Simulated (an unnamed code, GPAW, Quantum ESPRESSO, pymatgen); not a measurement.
## YRh2: a ladder of relaxations against experiment

A determination of YRh2 (Zeitschrift fuer Metallkunde 64 197 1973; from the Crystallography Open Database) has the symmetry Fd-3m by its coordinates and, in the standard setting, a = 7.4980 Å; the temperature isn't stated. Of 2 other database entries left by a screen for date, conditions and known doubts (one for each paper, copies merged, outliers from papers on other subjects dropped), 1 agrees within 0.3 % on the edges; their volumes differ by -1.6 to -0.4 %. The calculations give a static lattice, without the thermal and zero-point expansion that the measured cell holds, so a cell somewhat smaller than measured can be the better one. How near does each level of theory come, and at what cost?

Program: the unnamed code. Level of theory: plane-wave DFT, scalar-relativistic, without spin-orbit coupling; levels PBEsol, LDA, r2SCAN, r2SCAN+rVV10 and PBEsol-D3(BJ), program as each step says. Results are calculated unless marked as measured.

**1. The starting structure**

Symmetry: Fd-3m, No. 227, cubic system. The conventional cell has a = 7.498 Å, b = 7.498 Å, c = 7.498 Å, α = 90.00°, β = 90.00°, γ = 90.00°. Nearest to Y lie 12 Rh at 3.11 Å and 4 Y at 3.25 Å. Nearest to Rh lie 6 Rh at 2.65 Å and 6 Y at 3.11 Å. Farther neighbours are not listed.

**2. PBEsol, the base run**

PBEsol is the base level; it sets the cell against which the other runs are read. The cutoff is 420 eV.

Contents of input.yaml:

```yaml
crystal:
  lattice:
    - [0.0, 3.749, 3.749]
    - [3.749, 0.0, 3.749]
    - [3.749, 3.749, 0.0]
  atoms:
    - { symbol: "Y", position: [0.0, 0.0, 0.0] }
    - { symbol: "Y", position: [0.25, 0.25, 0.25] }
    - { symbol: Rh, position: [0.625, 0.625, 0.625] }
    - { symbol: Rh, position: [0.125, 0.625, 0.625] }
    - { symbol: Rh, position: [0.625, 0.625, 0.125] }
    - { symbol: Rh, position: [0.625, 0.125, 0.625] }
kpoints:
  mp_grid: { grid: [8, 8, 8] }
scf:
  occupations: { method: fermi_dirac, width: 0.05 }
hamiltonian:
  xc: pbesol
  pseudopotentials: { kind: paw, paw: { folder: soft_1 }, xc_functional: pbe }
relax:
  f_tol: 0.01
  max_steps: 60
  cell: { stress_tol: 0.02 }
output:
  forces: true
  stress: true
  write_density: true
  write_potential: true
  elf: true
  volumetric_format: npy
```

On the command line:

```console
$ dft run input.yaml --threads 4 --pin off --max-ram 10240MiB --backend cpu --events-out ev --progress --plain --runs-dir out
```

Numbers of over 12 decimals in the logs are rounded to 6 here.

The log of the run:

```text
Engine: dft, aarch64-unknown-linux-gnu
Pseudopotentials: kind: paw
Pseudopotential: Y, paw, valence charge 11, recommended cutoff 420 eV (normal), soft_1/Y.paw
Pseudopotential: Rh, paw, valence charge 17, recommended cutoff 420 eV (normal), soft_1/Rh.paw
Functional definition: PBEsol
  exchange = pbesol_x
  correlation = pbesol_c
Crystal: 6 atoms, lattice volume = 105.384 Å³
Basis set: ecut = 420 eV, 2085 PW (Γ), exchange–correlation on 72×72×72 points (8 copies of the dense FFT grid, shifted against one another)
Bands: 54, of which v1, the nominal top of the filled ones, is band 45 counted from 1 (44 counted from 0)
Symmetry: 48 space group operations
Space group: Fd-3m (ITA 227), of the structure as read, at distance tolerance 4.7e-5 Å
k-points: 29 of 512
Non-local potential: Y, projectors of the file, l = 0: 3, l = 1: 2, l = 2: 2, l = 3: 1
Non-local potential: Rh, projectors of the file, l = 0: 3, l = 1: 2, l = 2: 2, l = 3: 1
PAW form: soft (Blöchl's): semilocal exchange-correlation on the pseudo side does not see the compensation charge
PAW frozen core: Y, regenerated for the run's functional, and the local potential with it (the file was generated under x = pbe(κ = 0.804, μ = 0.219515), c = pbe(β = 0.066725))
PAW frozen core: Rh, regenerated for the run's functional, and the local potential with it (the file was generated under x = pbe(κ = 0.804, μ = 0.219515), c = pbe(β = 0.066725))
PAW one-centre angular grid: Y, 590 points (default); XC on 64 Gauss nodes
PAW one-centre angular grid: Rh, 590 points (default); XC on 64 Gauss nodes
Initial density: superposition of atomic densities (chi_scale 0.1, normalization cell, long waves kept (reshape's long-wave potential 0.00 eV rms))
Initial wavefunctions: pseudopotential atomic-orbital guess
Functional: x = pbesol(κ = 0.804, μ = 0.123457), c = pbesol(β = 0.046)
SCF iter   1: F=—  HF=-32968.274241 eV  |F-HF|=—  |Δ(HF+E_count)|=         —  Δρ=2.90e-1  dr2=1.95e2  ethr=3.10e-3  ⟨swp⟩=5.2  Hψ=4738  notcnv=0
preconditioner: auto → Kerker (q_TF=auto, 2.657 Å⁻¹)  [metal: Δε(μ)=0.023 eV  Ē_g=9.220 eV  σ=0.050 eV  W_gap=0.11  n_scr=26 (ndim 8)  ℏωp=26.6 eV  f_vac=0.000  D(μ)=6.20/eV (n_scr^D=58)]
SCF iter   2: F=—  HF=-32951.829294 eV  |F-HF|=—  |Δ(HF+E_count)|=    1.64e1  Δρ=9.43e-2  dr2=2.28e1  ethr=3.10e-3  ⟨swp⟩=3.1  Hψ=3729  notcnv=0  defer=1
SCF iter   3: F=—  HF=-32949.872165 eV  |F-HF|=—  |Δ(HF+E_count)|=    1.96e0  Δρ=2.18e-2  dr2=9.31e-1  ethr=3.10e-3  ⟨swp⟩=2.7  Hψ=2675  notcnv=0  defer=9
SCF iter   4: F=—  HF=-32949.714311 eV  |F-HF|=—  |Δ(HF+E_count)|=   1.58e-1  Δρ=6.41e-3  dr2=5.44e-2  ethr=1.03e-3  ⟨swp⟩=2.8  Hψ=2495  notcnv=0  defer=16
SCF iter   5: F=—  HF=-32949.709986 eV  |F-HF|=—  |Δ(HF+E_count)|=   4.32e-3  Δρ=2.06e-3  dr2=7.21e-3  ethr=6.05e-5  ⟨swp⟩=2.7  Hψ=2792  notcnv=0  defer=26
SCF iter   6: F=—  HF=-32949.708907 eV  |F-HF|=—  |Δ(HF+E_count)|=   1.08e-3  Δρ=4.38e-4  dr2=2.13e-4  ethr=8.01e-6  ⟨swp⟩=2.0  Hψ=2110  notcnv=0  defer=26
SCF iter   7: F=—  HF=-32949.708851 eV  |F-HF|=—  |Δ(HF+E_count)|=   5.55e-5  Δρ=8.31e-5  dr2=9.56e-6  ethr=2.37e-7  ⟨swp⟩=2.0  Hψ=2286  notcnv=0  defer=26
SCF iter   8: F=—  HF=-32949.708852 eV  |F-HF|=—  |Δ(HF+E_count)|=   1.01e-7  Δρ=1.17e-5  dr2=1.76e-7  ethr=1.06e-8  ⟨swp⟩=2.1  Hψ=2366  notcnv=0  defer=26
SCF iter   9: F=-32949.708852 eV  HF=-32949.708852 eV  |F-HF|=1.72e-9  |Δ(HF+E_count)|=   4.29e-8  Δρ=2.31e-6  dr2=4.31e-9  ethr=1.11e-10  ⟨swp⟩=7.2  Hψ=8241  notcnv=0
SCF 1 converged in 9 iterations: F = -32949.708852 eV  dr2 = 4.31e-9
  greatest PAW one-centre occupation: 0.999 electrons in one spin orbital (limit 2), on the Rh atom at site 3 (counted from 0), in its partial waves of l = 0
relax step   1: F+E_penalty+E_count = -32949.70885154 eV  Δ(F+E_penalty+E_count) = +0.000e0 eV  max|allowed force component| = 5.011e-18 eV/Å  Δτ_max = 0.0000 Å  P = -3.552 GPa  Ω = 105.384 Å³  (9 SCF iters, dr2 threshold 1.00e-7 eV, accepted)
[...]
relax step   2: F+E_penalty+E_count = -32949.69515903 eV  Δ(F+E_penalty+E_count) = +1.369e-2 eV  max|allowed force component| = 2.390e-17 eV/Å  Δτ_max = 0.0000 Å  P = +4.917 GPa  Ω = 100.401 Å³  energy of the carried Pulay correction = +1.592e-3 eV  (6 SCF iters, dr2 threshold 6.00e-7 eV, rejected (line search))
[...]
relax step   3: F+E_penalty+E_count = -32949.73499249 eV  Δ(F+E_penalty+E_count) = -2.614e-2 eV  max|allowed force component| = 2.159e-17 eV/Å  Δτ_max = 0.0000 Å  P = -0.179 GPa  Ω = 103.235 Å³  energy of the carried Pulay correction = +6.773e-4 eV  (9 SCF iters, accepted)
[...]
relax step   4: F+E_penalty+E_count = -32949.73508791 eV  Δ(F+E_penalty+E_count) = -9.542e-5 eV  max|allowed force component| = 3.065e-17 eV/Å  Δτ_max = 0.0000 Å  P = +0.007 GPa  Ω = 103.124 Å³  energy of the carried Pulay correction = +7.129e-4 eV  (6 SCF iters, dr2 threshold 8.01e-8 eV, accepted)
[...]
relax step   5: F+E_penalty+E_count = -32949.73439748 eV  Δ(F+E_penalty+E_count) = +6.904e-4 eV  max|allowed force component| = 2.139e-17 eV/Å  Δτ_max = 0.0000 Å  P = +0.011 GPa  Ω = 103.124 Å³  stress off target by 1.10e-2 GPa  SCF on the basis re-selected at this cell (its energy is not comparable with the rows above)  (9 SCF iters)
basis re-selected at this cell: Δ(F+E_penalty+E_count) = +6.904e-4 eV, ΔP = +0.004 GPa vs the last step (what re-selecting the basis moved, of the pressure what is left beyond the Pulay correction that the steps carried, after the strain that the cell walked since its last selection, with what the two solves' SCF thresholds leave and, on support functions, any second-order correction that the steps lacked; it is no m [...]
SCF converged after 9 iterations
Free energy (F): -32949.734397 eV
Harris-Foulkes:  -32949.734397 eV  (|F-HF|=7.28e-12)
Internal energy: -32949.713359 eV  (E = F + TS)
E sigma→0 (E₀):  -32949.723878 eV
Entropy (-TS):   -0.021038 eV (-3.506 meV/atom)
Fermi energy:    17.908594 eV
--- Per-component energies (eV) ---
  E_band       = -664.581779
  E_kinetic    = 2793.439821
  E_local      = -8745.992384  (includes V_loc(G=0)·N_el)
  E_nonlocal   = 1259.306063
  E_hartree    = 3349.710561
  E_xc         = -1162.342485
  E_vxc        = -1427.552868  (∫ρ·V_xc dr)
  E_paw        = -19691.117901  (= ΣΔE_a)
  E_vpaw       = -1243.204022  (= ΣTr[D̂ρ^β])
  E_aug_tail   = 0.000488  (compensation charges beyond the density's cutoff)
  E_ewald      = -10754.119871
  E_core_change = 1.402349  (= ΣΔE_core)
  E_smearing   = -0.021038  (= −TS)
  E_closure    = -0.000000  (closes the sum)
  Σ components = -32949.734397   (vs F -32949.734397, Δ=0.00e0)
--- Forces (eV/Å), atoms counted from 1 ---
  atom   1  Y     -0.00000000     0.00000000     0.00000000
  atom   2  Y      0.00000000    -0.00000000    -0.00000000
  atom   3  Rh     0.00000000    -0.00000000     0.00000000
  atom   4  Rh     0.00000000    -0.00000000     0.00000000
  atom   5  Rh     0.00000000    -0.00000000     0.00000000
  atom   6  Rh     0.00000000     0.00000000    -0.00000000
  max |Σ_I F_I| component: 1.39e-17 eV/Å
--- Stress (GPa, compression-positive) ---
        0.010976       0.000000       0.000000
        0.000000       0.010976      -0.000000
        0.000000      -0.000000       0.010976
  P = ⅓ Tr σ = 0.0110 GPa (0.110 kbar)
--- Band table (eV; the first three rows and the last of 29) ---
  k-point 0: bands = [... 41 lower, 17.1870, 17.4150, 17.4150, 18.3665, 18.3665, 18.3665, 19.4014, 19.4014, ... 5 higher]
  k-point 1: bands = [... 41 lower, 17.1588, 17.7238, 17.7238, 18.1730, 18.3353, 18.3353, 19.2314, 19.4013, ... 5 higher]
  k-point 2: bands = [... 41 lower, 17.1505, 17.3675, 17.6185, 17.6185, 18.7995, 18.8124, 18.8124, 19.4011, ... 5 higher]
  k-point 28: bands = [... 41 lower, 16.5073, 16.6885, 16.6885, 17.8031, 17.8031, 18.7908, 18.7908, 20.1280, ... 5 higher]
--- Relaxed structure (4 steps of the walk, 3 accepted, 1 SCFs on fresh bases) ---
  F+E_penalty+E_count = -32949.73439748 eV   max|allowed force component| = 2.139e-17 eV/Å   (the final SCF, on the basis selected at the relaxed cell)
  cell:  # Å, volume = 103.1239 Å³
    - [0, 3.722000, 3.722000]
    - [3.722000, 0, 3.722000]
    - [3.722000, 3.722000, 0]
  atoms:
    - { symbol: Y, position: [0, 0, 0] }
    - { symbol: Y, position: [0.25, 0.25, 0.25] }
    - { symbol: Rh, position: [0.625, 0.625, 0.625] }
    - { symbol: Rh, position: [0.125000, 0.625, 0.625] }
    - { symbol: Rh, position: [0.625, 0.625, 0.125000] }
    - { symbol: Rh, position: [0.625, 0.125000, 0.625] }
```

The job ended after 13 s (4 threads of Arm Neoverse V1, shared host; peak memory 0.46 GiB).

The PAW files were generated with PBE; the program regenerates their frozen core and local potential for this functional.

The steps of the relaxation:

```
step  energy less that of the first step (eV)  largest force component (eV/Å)  pressure (GPa)  volume (Å³)
   1                                   0.0000                          0.0000           -3.55       105.38
   2                                   0.0137                          0.0000            4.92       100.40
   3                                  -0.0261                          0.0000           -0.18       103.24
   4                                  -0.0262                          0.0000            0.01       103.12
  5*                                  -0.0255                          0.0000            0.01       103.12
```

Relaxation steps marked * repeat the geometry before them on a plane-wave basis chosen anew for their cell, so energy and pressure can jump there. Relaxation step 2 was tried and not accepted.

The run keeps the 48 symmetry operations that it works with, so distortions that break them were not tested.

```
conventional cell, symmetrised  before  after  change
                         a (Å)   7.498  7.444  -0.7 %
                         b (Å)   7.498  7.444  -0.7 %
                         c (Å)   7.498  7.444  -0.7 %
              volume (Å³/atom)   17.56  17.19  -2.1 %
```

Final coordinates:

```xyz
6
Lattice="0.0000 3.7220 3.7220 3.7220 0.0000 3.7220 3.7220 3.7220 0.0000" Properties=species:S:1:pos:R:3 pbc="T T T"
Y     0.0000    0.0000    0.0000
Y     1.8610    1.8610    1.8610
Rh    4.6525    4.6525    4.6525
Rh    4.6525    2.7915    2.7915
Rh    2.7915    2.7915    4.6525
Rh    2.7915    4.6525    2.7915
```

Conventional cell: a = 7.4440 Å (-0.72 %); volume 17.187 Å³ an atom.

PBEsol: volume error -2.1 %.

Valence density in the ac plane of a cell with a along [110], b along [-110] and c along [001] of the cube at fractional y = 0.000, with atoms of Y and Rh within 0.2 Å of it. It is the smooth field of the valence electrons, not physical close to the nuclei.

Values in e/Å³, 11 rows by 16 columns, each cell a mean:
```
 0  0  0  0  0  0  0  0  0  0  0  0  0  0  0  0
 0  0  0  1  1  0  0  0  0  0  0  1  1  0  0  0
 0  0  1  3  3  1  0  0  0  0  1  3  3  1  0  0
 0  0  0  2  2  1  0  0  0  0  0  2  2  1  0  0
 2  1  0  0  0  0  0  2  2  1  0  0  0  0  0  2
 3  1  0  0  0  0  1  3  3  1  0  0  0  0  1  3
 1  0  0  0  0  0  0  1  1  0  0  0  0  0  0  1
 0  0  0  0  0  0  0  0  0  0  0  0  0  0  0  0
 0  3  3  1  0  3  3  1  0  3  3  1  0  3  3  1
 1  8 10  2  1  8 10  2  1  8 10  2  1  8 10  2
 0  3  3  1  0  3  3  1  0  3  3  1  0  3  3  1
```
Columns run along a (10.5 Å), rows up along c (7.4 Å), edges of the conventional cell, whose origin can differ from the input's. Atoms in or near the plane, at fractional coordinates: Y at (0.00, 0.50), Y at (0.50, 0.50), Y at (0.25, 0.75), Y at (0.75, 0.75), Rh at (0.12, 0.13), Rh at (0.62, 0.13), Rh at (0.37, 0.13), Rh at (0.88, 0.13).

ELF in the ac plane of a cell with a along [110], b along [-110] and c along [001] of the cube at fractional y = 0.000, with atoms of Y and Rh within 0.2 Å of it. It is the smooth field of the valence electrons, not physical close to the nuclei.

Ten even steps from '0' (0.05) to '9' (0.84), each cell a mean:
```
222222222222222222222222222222
223321111122322223321111122322
223211466312322223211466312322
233215999721232233215999721232
333128978951233333128978951233
232128978951232232128978951232
111016999830011111016999830011
531002576300024531002576300024
985000111000279985000111000279
798212222210599798212222210599
598213333321597598213333321597
996123323321389996123323321389
862123222221147862123222221147
211233222232112211233222232112
122222222222221122222222222221
323332222223332323332222223332
225664222366632225664222366632
236886322578752236886322578752
237886322588852237886322588852
235775322467642235775322467642
223443232344322223443232344322
```
Columns run along a (10.5 Å), rows up along c (7.4 Å), edges of the conventional cell, whose origin can differ from the input's. Atoms in or near the plane, at fractional coordinates: Y at (0.00, 0.50), Y at (0.50, 0.50), Y at (0.25, 0.75), Y at (0.75, 0.75), Rh at (0.12, 0.13), Rh at (0.62, 0.13), Rh at (0.37, 0.13), Rh at (0.88, 0.13).

**3. LDA**

LDA binds too strongly as a rule, so it should give a small cell.

input.yaml, as its differences from that of step 2:

```diff
@@ -17,3 +17,3 @@
 hamiltonian:
-  xc: pbesol
+  xc: lda
   pseudopotentials: { kind: paw, paw: { folder: soft_1 }, xc_functional: pbe }
@@ -26,5 +26 @@
   stress: true
-  write_density: true
-  write_potential: true
-  elf: true
-  volumetric_format: npy
```

The log of the run:

```text
[...]
Crystal: 6 atoms, lattice volume = 105.384 Å³
Basis set: ecut = 420 eV, 2085 PW (Γ)
Bands: 54, of which v1, the nominal top of the filled ones, is band 45 counted from 1 (44 counted from 0)
Symmetry: 48 space group operations
[...]
k-points: 29 of 512
[...]
cell:  # Å, volume = 100.5792 Å³
    - [0, 3.691130, 3.691130]
    - [3.691130, 0, 3.691130]
    - [3.691130, 3.691130, 0]
  atoms:
    - { symbol: Y, position: [0, 0, 0] }
    - { symbol: Y, position: [0.25, 0.25, 0.25] }
    - { symbol: Rh, position: [0.625000, 0.625000, 0.625000] }
    - { symbol: Rh, position: [0.125000, 0.625000, 0.625] }
    - { symbol: Rh, position: [0.625000, 0.625000, 0.125000] }
    - { symbol: Rh, position: [0.625000, 0.125000, 0.625] }
[key lines of the parts left out:]
SCF converged after 9 iterations
Free energy (F): -32610.415623 eV
Fermi energy:    18.289611 eV
P = ⅓ Tr σ = -0.0006 GPa (-0.006 kbar)
```

The job ended after 14 s (4 threads; peak memory 0.46 GiB; 52 s of CPU time).

Conventional cell: a = 7.3823 Å (-1.54 %); volume 16.763 Å³ an atom.

LDA: volume error -4.6 %, against -2.1 % for PBEsol; the edges move by 0.83 % at most.

**4. r2SCAN**

The meta-GGA r2SCAN adds the kinetic-energy density and is more flexible than a GGA; it wants a higher cutoff. The cutoff is 500 eV.

input.yaml, as its differences from that of step 3:

```diff
@@ -17,4 +17,4 @@
 hamiltonian:
-  xc: lda
-  pseudopotentials: { kind: paw, paw: { folder: soft_1 }, xc_functional: pbe }
+  xc: r2scan
+  pseudopotentials: { kind: paw, paw: { folder: soft_1 } }
 relax:
```

The log of the run:

```text
[...]
Crystal: 6 atoms, lattice volume = 105.384 Å³
Basis set: ecut = 500 eV, 2685 PW (Γ), exchange–correlation on 160×160×160 points (64 copies of the dense FFT grid, shifted against one another)
Bands: 54, of which v1, the nominal top of the filled ones, is band 45 counted from 1 (44 counted from 0)
Symmetry: 48 space group operations
[...]
k-points: 29 of 512
[...]
cell:  # Å, volume = 105.4080 Å³
    - [0, 3.749280, 3.749280]
    - [3.749280, 0, 3.749280]
    - [3.749280, 3.749280, 0]
  atoms:
    - { symbol: Y, position: [0, 0, 0] }
    - { symbol: Y, position: [0.250000, 0.250000, 0.250000] }
    - { symbol: Rh, position: [0.625, 0.625, 0.625] }
    - { symbol: Rh, position: [0.125, 0.625, 0.625] }
    - { symbol: Rh, position: [0.625, 0.625, 0.125] }
    - { symbol: Rh, position: [0.625, 0.125, 0.625] }
[key lines of the parts left out:]
SCF converged after 7 iterations
Free energy (F): -33385.456565 eV
Fermi energy:    17.581900 eV
P = ⅓ Tr σ = 0.0001 GPa (0.001 kbar)
```

Run time: 19 s. Hardware: 4 threads; peak memory 0.74 GiB; 72 s of CPU time.

The PAW files were generated with PBE; the program regenerates their frozen core for this functional.

Conventional cell: a = 7.4986 Å (+0.01 %); volume 17.568 Å³ an atom.

r2SCAN: volume error 0.0 %, against -2.1 % for PBEsol; the edges move by 0.73 % at most.

**5. r2SCAN+rVV10**

Semilocal functionals miss long-range dispersion, so an attractive term is added, which should shrink the cell. rVV10 is a nonlocal functional of the density, not a sum over atom pairs. The cutoff is 500 eV.

input.yaml, as its differences from that of step 4:

```diff
@@ -19,2 +19,3 @@
   pseudopotentials: { kind: paw, paw: { folder: soft_1 } }
+  dispersion: rvv10
 relax:
```

The log of the run:

```text
[...]
Crystal: 6 atoms, lattice volume = 105.384 Å³
Basis set: ecut = 500 eV, 2685 PW (Γ), exchange–correlation on 180×180×180 points (64 copies of the dense FFT grid, shifted against one another)
Bands: 54, of which v1, the nominal top of the filled ones, is band 45 counted from 1 (44 counted from 0)
Symmetry: 48 space group operations
[...]
k-points: 29 of 512
[...]
cell:  # Å, volume = 104.3020 Å³
    - [0, 3.736121, 3.736121]
    - [3.736121, 0, 3.736121]
    - [3.736121, 3.736121, 0]
  atoms:
    - { symbol: Y, position: [0, 0, 0] }
    - { symbol: Y, position: [0.250000, 0.250000, 0.250000] }
    - { symbol: Rh, position: [0.625, 0.625, 0.625] }
    - { symbol: Rh, position: [0.125000, 0.625, 0.625] }
    - { symbol: Rh, position: [0.625, 0.625, 0.125000] }
    - { symbol: Rh, position: [0.625, 0.125000, 0.625] }
[key lines of the parts left out:]
SCF converged after 7 iterations
Free energy (F): -33376.189270 eV
Fermi energy:    17.782225 eV
P = ⅓ Tr σ = -0.0005 GPa (-0.005 kbar)
```

Wall time 27 s (4 threads); peak memory 0.9 GiB; 1.8 min of CPU time.

Conventional cell: a = 7.4722 Å (-0.34 %); volume 17.384 Å³ an atom.

r2SCAN+rVV10: volume error -1.0 %, against 0.0 % for r2SCAN; the edges move by 0.35 % at most.

(Part 1 of 2 ends here.)

[Logs are printed without paths, hosts, clocks, repeated set-up lines and the standing remarks that a program may print on its own settings, such as how far it seeks lower states.]

[Hosts, paths, dates, database ids (printed as entryN), source tags and the programs' standing remarks are cut or masked in the printed files.]

[Quantum ESPRESSO's closing line is left out.]

[This study's Quantum ESPRESSO runs used version 7.5.]
